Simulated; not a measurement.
# Ba_Ca-F_O in CaO (Fm-3m), charge −1, part 2 of 2

How does the lattice of CaO (Fm-3m) respond to Ba_Ca-F_O at charge −1, and which states lie at the filling edge? The model is a cell of 54 host atoms with 1 Ca and 1 O taken out and 1 Ba and 1 F put in.

Plane-wave PAW DFT, r2SCAN; relaxation and single points of a defect supercell at fixed charge in a uniform background.

So far: The starting structure; Geometry, r2SCAN.

## Step 3: Single point

Level of this step: plane-wave PAW DFT, r2SCAN; single point of a charged defect supercell on the structure relaxed with r2SCAN; PAW set soft_1.

The relaxed structure is kept and the sampling changed to a 2×2×2 shifted mesh. This run also reports how far each state near the gap is spread, and the spin density at the nuclei.

The sampling is now a 2×2×2 shifted mesh.

qm1_M2.point/input.yaml reads:

```yaml
crystal:
  checkpoint: "../qm1_M2.relax.run"
  host: checkpoint
total_charge: -1
basis:
  ecutwfc: 500
  xc_grid: 2
hamiltonian:
  xc: r2scan
  pseudopotentials: { kind: paw, paw: { folder: soft_1 } }
kpoints:
  mp_grid: { grid: [2, 2, 2], shift: [0.5, 0.5, 0.5] }
magnetization:
  spin_polarized: true
  initial_magnetization: 2
  spin_locking: { lock_magnetization: hard }
scf:
  occupations: { method: fermi_dirac, width: 0.01 }
  max_iter: 80
output:
  forces: true
  eigenvalues: true
  charged_corrections:
    epsilon: 3.85
    static_epsilon: 16.67
    defect_position: [0.583333, 0.583333, 0.416667]
  eigenstates: { localisation: true }
  populations: true
  efg: {}
  band_densities: [{ bands: [v1, v1] }, { bands: [c1, c1] }]
  write_density: true
  write_potential: true
  volumetric_format: npy
  elf: true
checkpoint:
  read: "../qm1_M2.relax.run"
  write: "../qm1_M2.point.run"
  compress: false
  write_wavefunctions: false
  write_every: 100000
```

Started as:

```bash
$ dft run input.yaml --threads 4 --pin off --max-ram 15073MiB --backend cpu --events-out ev --progress --plain --runs-dir out
```

Numbers of over 12 decimals in the logs are rounded to 6 here.

Output:

```text
[...]
crystal.checkpoint: the structure is that of <dir>, a `relax` run, at its step 6: its result, under r2scan at a charge of -1 e; 54 atoms read, 0 with a starting moment; crystal.structure_sha256 for this input is
Ba: output.efg is read without spin–orbit coupling, which moves field gradients at and beside such atoms by some per cent and up to a factor of two; PAW files take it under magnetization.noncollinear and magnetization.spin_orbit
[...]
Crystal: 54 atoms, lattice volume = 744.345 Å³
Basis set: ecut = 500 eV, 18883 PW (Γ), exchange–correlation on 150×150×150 points (8 copies of the dense FFT grid, shifted against one another)
Bands: 272, of which v1, the nominal top of the filled ones, is band 217 counted from 1 (216 counted from 0)
Symmetry: 1 space group operations
[...]
k-points: 4 of 8 (time reversal used)
[...]
Stability of the state it starts from, as read at its close in the collinear treatment: not read, because the mixer in use, unlike msr1, does not test its closes by its own steps (another_mixer); its run was given moments
Starting moments: Σ|m| = 2 μB on 54 of 54 sites; this step starts from the density that it was given
[...]
SCF iter  12: F=-69008.753779 eV  HF=-69008.753779 eV  |F-HF|=4.37e-11  |Δ(HF+E_count)|=  3.78e-10  Δρ=5.70e-7 (↑5.70e-7 ↓5.50e-7)  dr2=9.40e-9  dr2_τ=1.22e-10  dr2_m=2.26e-10  M=2.000 μB ∫|m|=2.143 μB  ethr=1.86e-11  ⟨swp⟩=7.0  Hψ=10790  notcnv=0
SCF 1 converged in 12 iterations: F = -69008.753779 eV  dr2 = 9.40e-9
[...]
this state was not tested for a lower state beside it, because the mixer in use, unlike msr1, does not test its closes by its own steps (another_mixer; see scf.mixing.algorithm and scf.lower_state_search)
SCF converged after 12 iterations
Magnetization: 2.0000 μB (218.0000 up, 216.0000 down)
Absolute magnetization: 2.1500 μB (∫|ρ↑−ρ↓|, with the PAW one-centre terms)
[...]
Per-site moments (μB) at R_I (Å): [(0.017367, 0.931418), (-0.000284928, 0.982495), (0.019189, 0.982864), [... 51 left out ...]
Free energy (F): -69008.753779 eV
[...]
Internal energy: -69008.749577 eV  (E = F + TS)
E sigma→0 (E₀):  -69008.751678 eV
Entropy (-TS):   -0.004203 eV (-0.078 meV/atom)
Fermi energy:    12.221579 (↑ 12.417121, ↓ 9.839080) eV
[...]
--- Forces (eV/Å), atoms counted from 1 ---
  atom   1  Ca     0.03023838     0.04219906    -0.00958395
  atom   2  O     -0.04449221    -0.04141213     0.02274566
  [... 25 atoms left out ...]
  atom  28  F      0.00731726    -0.00971682     0.01696596
  [... 3 atoms left out ...]
  atom  32  O      0.05762049     0.01832297    -0.00256559
  atom  33  Ca    -0.03225646    -0.05182394    -0.03695934
  atom  34  O      0.00193639    -0.06207638    -0.02079282
  atom  35  Ca    -0.00872687     0.09540811     0.06154931
  [... 8 atoms left out ...]
  atom  44  O     -0.00926257     0.05889381     0.02719428
  atom  45  Ca    -0.03720450    -0.01973934    -0.02128460
  atom  46  O     -0.05844139    -0.02114281     0.00163406
  atom  47  Ca     0.07004403    -0.02641364     0.08201351
  [... 3 atoms left out ...]
  atom  51  Ba    -0.00362959    -0.00812425     0.01431001
  [... 3 atoms left out ...]
  max |Σ_I F_I| component: 5.09e-2 eV/Å
--- PAW observables at the nuclei: V_zz in 10²¹ V/m², potentials from the cell's mean, atoms counted from 1 ---
  [... 54 lines on atoms farther from the defect left out ...]
  atom  28  F  V_zz =    -2.137106   η = 0.0727   by run symmetry: allowed
            electrostatic potential = -739.223701 V   contact ρ = 3126.598946 e/Å³   contact ρ_s (e/Å³): all electrons +0.016553, valence +0.025082
  [... 6 lines on atoms farther from the defect left out ...]
  atom  32  O  V_zz =    -2.631913   η = 0.0420   by run symmetry: allowed
[...]
atom  33  Ca V_zz =    +3.039363   η = 0.1398   by run symmetry: allowed
[...]
atom  34  O  V_zz =    -2.660533   η = 0.0535   by run symmetry: allowed
[...]
atom  35  Ca V_zz =    +3.090812   η = 0.0617   by run symmetry: allowed
[...]
atom  44  O  V_zz =    -2.645842   η = 0.0351   by run symmetry: allowed
[...]
atom  45  Ca V_zz =    +3.021721   η = 0.1486   by run symmetry: allowed
[...]
atom  46  O  V_zz =    -2.660802   η = 0.0671   by run symmetry: allowed
[...]
atom  47  Ca V_zz =    +3.095340   η = 0.0594   by run symmetry: allowed
[...]
atom  51  Ba V_zz =   +12.486363   η = 0.1173   by run symmetry: allowed
[...]
--- Charged-cell corrections in eV (Makov–Payne, q = -1.000 e, ε = 3.850 of the electrons, 16.670 with the ions) ---
[...]
E_corr1          = +0.595995  (monopole, q²α_M/2εL)
  F Makov-Payne    = n/a  (the rows are of the electrons' constant alone; dft place-levels tells what screens the charge)
[...]
--- Band table (eV; the first three rows and the last of 8) ---
[...]
[... further k-points left out ...]
--- Löwdin populations: 54 sites ---
  site symbol       q [e]    m [muB]
     0     Ca      8.3293     0.0014
     1      O      7.3677    -0.0018
  [... 25 atoms left out ...]
    27      F      7.7683     0.0003
  [... 3 atoms left out ...]
    31      O      7.3732    -0.0050
    32     Ca      8.3332     0.0093
    33      O      7.3734    -0.0048
    34     Ca      8.3315     0.0074
  [... 8 atoms left out ...]
    43      O      7.3732    -0.0049
    44     Ca      8.3327     0.0090
    45      O      7.3734    -0.0048
    46     Ca      8.3311     0.0069
  [... 3 atoms left out ...]
    50     Ba      8.1492     0.0030
  [... 3 atoms left out ...]
  spilling = 0.022448 (of n_electrons = 434.000000)
--- Band densities, each state counted as filled ---
  window                                       electrons  max residual (eV)  cut levels
  bands: [v1, v1]                    1.000000 + 1.000000             1.8e-4           0
  bands: [c1, c1]                    1.000000 + 1.000000             1.8e-4           0
```

The job ended after 4.8 min (4 threads of Arm Neoverse V2, shared host; peak memory 5.5 GiB; 19 min of CPU time).

Under r2SCAN at a 2×2×2 shifted mesh the largest force component on this structure is 0.10 eV/Å.

From eigenstates.tsv, first k-point; energies on the run's zero. The participation number counts the atoms that a state is spread over, of 54; bands count from 0.

```csv
spin,band,energy (eV),occupation,participation,largest share on,share
down,210,7.296,1.00,20.6,O50,0.09
down,211,7.409,1.00,24.6,O54,0.07
down,212,7.511,1.00,24.3,O20,0.06
down,213,7.536,1.00,26.5,O54,0.06
down,214,7.625,1.00,8.8,O32,0.18
down,215,7.656,1.00,9.0,O44,0.18
down,216,12.224,0.00,41.1,Ba51,0.07
down,217,12.274,0.00,38.0,Ba51,0.08
down,218,12.323,0.00,41.4,Ba51,0.07
down,219,12.744,0.00,41.8,Ba51,0.04
down,220,12.765,0.00,42.8,Ba51,0.05
up,213,7.535,1.00,26.3,O54,0.06
up,214,7.620,1.00,9.2,O32,0.18
up,215,7.653,1.00,9.3,O44,0.18
up,216,12.025,1.00,32.7,Ba51,0.11
up,217,12.104,1.00,29.4,Ba51,0.12
up,218,12.203,1.00,37.1,Ba51,0.09
up,219,12.635,0.00,41.7,Ba51,0.05
up,220,12.645,0.00,40.7,Ca21,0.04
up,221,12.696,0.00,41.9,Ba51,0.04
up,222,13.145,0.00,43.7,Ca33,0.05
up,223,13.316,0.00,42.7,Ca33,0.04
```

Valence electrons by atom (Löwdin), nearest atoms first, with the excess over far atoms of the same element, which can also hold differences between inequivalent host sites (the log counts sites from 0):

```csv
atom,distance from the centre (Å),electrons,excess
Ba51,1.19,8.149,-
F28,1.45,7.768,-
Ca33,2.75,8.333,-0.002
Ca45,2.76,8.333,-0.003
Ca35,2.77,8.332,-0.004
Ca47,2.78,8.331,-0.004
O34,2.83,7.373,0.005
O32,2.84,7.373,0.004
```

The largest moments in the atoms' spheres: Ba51 0.07, Ca33 0.04, Ca45 0.04, Ca15 0.03, Ca39 0.03, Ca35 0.03 μB.

Isotropic hyperfine couplings from the contact spin densities (Fermi contact term with core polarisation, no dipolar part), the largest:

```csv
atom,isotope,distance from the centre (Å),contact spin density (e/Å³),A (MHz)
Ba51,137Ba,1.19,-1.69,-62.7
F28,19F,1.45,0.0166,5.2
Ca15,43Ca,4.33,-0.0620,1.4
Ca39,43Ca,4.32,-0.0616,1.4
Ca13,43Ca,4.33,-0.0610,1.4
Ca37,43Ca,4.33,-0.0608,1.4
O50,17O,3.75,-0.0284,1.3
Ca9,43Ca,3.62,-0.0531,1.2
Ca21,43Ca,3.60,-0.0527,1.2
Ca1,43Ca,6.01,-0.0500,1.1
```

Spin density in the ac plane at fractional y = 0.583, through the centre.

Ten even steps from '0' (-0.16 × 1e-2 e/Å³) to '9' (3.50 × 1e-2 e/Å³), each cell a mean:
```
11111111111111101111111111111
10001111110000001111000001111
00000011110000001111000000010
00000001110000000111000000000
00000000111000000011000000000
10000000011000000011100000001
21000000022100000001100000001
12100000122211111111221100001
10000000111011222221111111101
00000000000001233321100011111
00000000000001234432100001111
00000000100000124553110000111
10000000110000112465200000011
21000000121001110035200110002
31000000023111222112200111101
22111111112223346763212332211
11111111111113457997202554322
10001111111001346786301354432
10000011111000124554310133332
10000000110000012333210012222
10000000010000000122100000112
10000000011000000012100000001
21000000012100000001100000001
32110000012211000111221100112
```
Columns run along a (10.2 Å), rows up along c (10.2 Å).

Electrostatic potential energy in the ac plane at fractional y = 0.583, through the centre. With pseudopotentials it is smooth inside the atoms' cores, unlike the true potential.

Ten even steps from '_' (-16 eV) to '@' (12 eV), each cell a mean:
```
++----**%%@@@@@@%%##++--==##%%@@@@@@%%**==--++##@@@@@@@@%%
%%%%##%%%%@@@@@@@@@@%%####%%@@@@@@@@@@%%%%####%%@@@@@@@@@@
@@@@@@@@@@@@@@@@@@@@@@@@@@@@@@@@@@@@@@@@@@@@@@@@@@@@@@@@@@
@@@@@@%%%%@@@@@@@@@@@@@@@@%%@@@@@@@@@@@@@@@@%%%%@@@@@@@@@@
%%@@@@%%**%%@@%%####%%@@@@##**@@@@%%####%%@@%%**##@@@@%%##
==**%%@@%%%%@@%%**==++##@@@@%%@@@@%%++==++##@@@@%%@@%%##++
__..++%%@@@@@@%%**::..--##@@@@@@@@%%==..__==##@@@@@@@@##--
____::**%%@@@@@@##==..::++##@@@@@@%%**::__..++%%@@@@@@%%++
++--==**%%@@@@@@%%##**++**##%%@@@@@@%%**====++##@@@@@@@@%%
%%%%##%%%%@@@@@@@@@@%%%%##%%%%@@@@@@@@@@%%##%%%%@@@@@@@@@@
@@@@@@@@@@@@@@@@@@@@@@@@@@@@@@@@@@@@@@@@@@@@@@@@@@@@@@@@@@
@@@@@@%%%%@@@@@@@@@@@@@@@@@@@@@@%%%%%%%%@@@@@@@@@@@@@@@@@@
%%@@@@%%**%%@@@@%%%%%%@@@@@@@@@@%%**++**##@@@@@@@@@@@@%%##
==**%%@@@@@@@@%%**++**##%%@@@@@@##++....::++%%@@@@@@%%##++
__..++%%@@@@@@%%**::..==##%%@@@@%%++________++%%@@@@@@##--
____::**%%@@@@@@##--__..++##%%@@%%##--______::**%%@@@@%%++
++--==**%%@@@@@@%%##++==++##%%@@@@%%##--..__::++%%@@@@@@%%
%%%%##%%%%@@@@@@@@@@%%####%%@@@@@@@@%%%%**++++##%%@@@@@@@@
@@@@@@@@@@@@@@@@@@@@@@@@@@@@@@@@@@@@@@@@@@%%%%%%@@@@@@@@@@
@@@@@@%%%%@@@@@@@@@@@@@@@@%%@@@@@@@@@@@@@@@@@@@@@@@@@@@@@@
%%@@@@%%**%%@@@@%%##%%@@@@####@@@@%%%%%%%%@@@@@@@@@@@@%%##
==**%%@@@@@@@@%%**==++##%%@@@@@@@@##++==++%%@@@@@@@@%%##++
__..++%%@@@@@@%%++..__::**%%@@@@@@##==..__==##@@@@@@@@##--
____::**%%@@@@@@##--____==##@@@@@@%%**::__..++%%@@@@@@%%++
```
Columns run along a (10.2 Å; values clipped at the 3rd and 97th percentile), rows up along c (10.2 Å).

Valence density in the ac plane at fractional y = 0.583, through the centre. It is the smooth field of the valence electrons, not physical close to the nuclei.

Ten even steps from '_' (0.0 e/Å³) to '@' (1.7 e/Å³), each cell a mean:
```
::====..__________..--==--..__________..====::____________
__......______________....______________......____________
____......____________........____________..::..__________
__..::====::__________..--==--..__________::====::..______
____::==**==::________..--****--..________..==**++::..____
--::..::====::..::--::....--==--....::--::..::--==::....--
%%##--..........::++##==............--##%%==............++
%%@@++..__________--****::__________..++@@##::__________::
::====..____________..::..____________..--==::____________
__......__________________________________....____________
____..::..______________..________________........________
__..::====::__________..::::..____________..::--::..______
____::==**==::__________..::::..__..::::....::----::..____
--::..::----::....::..____........::==++==::....::......--
%%##--..........::++**--..________::++####++--..______..++
%%@@++..________..==##**::________..==**####==::________::
::====..__________..--==::__________..--++**==::__________
__......______________....____________..::::::..__________
__....::..____________..::....____________......__________
__..::====::__________..--==--..__________..::::..________
____::==**==..________..--++++--..________..::==--..______
--::..::==--::..::----....::==--....::--::....::--::....::
%%##--..........::**%%++............--##%%--............==
%%@@**..________..==%%%%--..________::**@@##::__________::
```
Columns run along a (10.2 Å), rows up along c (10.2 Å).

From the caveats of place-levels on the r2SCAN run of this state at a 2×2×2 shifted mesh, each cut to its opening words:

- charge −1 (2 μB): it parts from the run at its places by a charge that spreads by about 2.2 Å along one vector (1.4 Å or more is wide), by its potential at epsilon 3.85, taken [...]
- charge −1 (2 μB): its alignment with the host at atomic sites is doubtful: the cell is too small to show whether the defect's potential has decayed: take a larger one
- charge −1 (2 μB): the far atoms show a dipole or second moment of the defect's charge, for which the correction takes or leaves out 1.743 eV: further moments aren't read, and [...]
- charge −1 (2 μB): its moments are held at its close (magnetization.spin_locking), by a field of 0.196 eV a Bohr magneton, and its energy and levels are of the state that this [...]
- charge −1 (2 μB): flagged: stability check not made

## Step 4: Outcome

```json
{"charge": "−1", "total moment": "2.00 μB, locked in the input", "energy over the lowest state of this charge, uncorrected": "0.27 eV", "energy gained in the first finished relaxation of this state as set up": "1.89 eV, from the randomly displaced start", "largest displacement from the ideal sites": "0.25 Å", "atoms nearest to the centre": "Ba 1.19, F 1.45, Ca 2.75, Ca 2.76, Ca 2.77, Ca 2.78, O 2.83, O 2.84, O 2.84, O 2.84 Å", "states at the filling edge": "filled in part"}
```

**Reading.** At charge −1 the cell relaxes by 1.89 eV from its start (a figure that depends in part on that start) in its first finished relaxation; after the last one (r2SCAN) atoms stand up to 0.25 Å from the ideal sites. place-levels (r2SCAN) holds charge −1 at 0 μB (lowest) and 2 μB (0.28 eV over the lowest), and puts (0/−1) at 4.27 eV (with band filling) above the valence top, with a gap of 4.20 eV. Another run of this charge, with another spin or start, lies 0.27 eV lower under r2SCAN at a 2×2×2 shifted mesh, so this is not the ground state. The energy fell by 1.891 eV from the randomly displaced start; against the sites as typed, F28 ends farthest off, by 0.25 Å, once the mean shift is taken out. Under r2SCAN at a 2×2×2 shifted mesh, some levels at the filling edge are filled in part, under a smearing of 0.01 eV. Under r2SCAN the spin or a carrier reads as spread out; as far as it is, those hyperfine couplings shrink as the cell grows and aren't those of a centre alone. What this leaves open: r2SCAN makes the gap too small and tends to spread out bound carriers; spin–orbit coupling, which can matter with heavy atoms, is left out.

[Logs are printed without paths, hosts, clocks, repeated set-up lines and the standing remarks that a program may print on its own settings, such as how far it seeks lower states.]

[Hosts, paths, dates, database ids (printed as entryN), source tags and the programs' standing remarks are cut or masked in the printed files.]

[A defect's name tells the site on which it was built; relaxed atoms can leave that site.]

[For some hosts the program warned that the k-mesh of the response run may be too coarse for force constants and the static dielectric constant; such warnings are not shown here.]
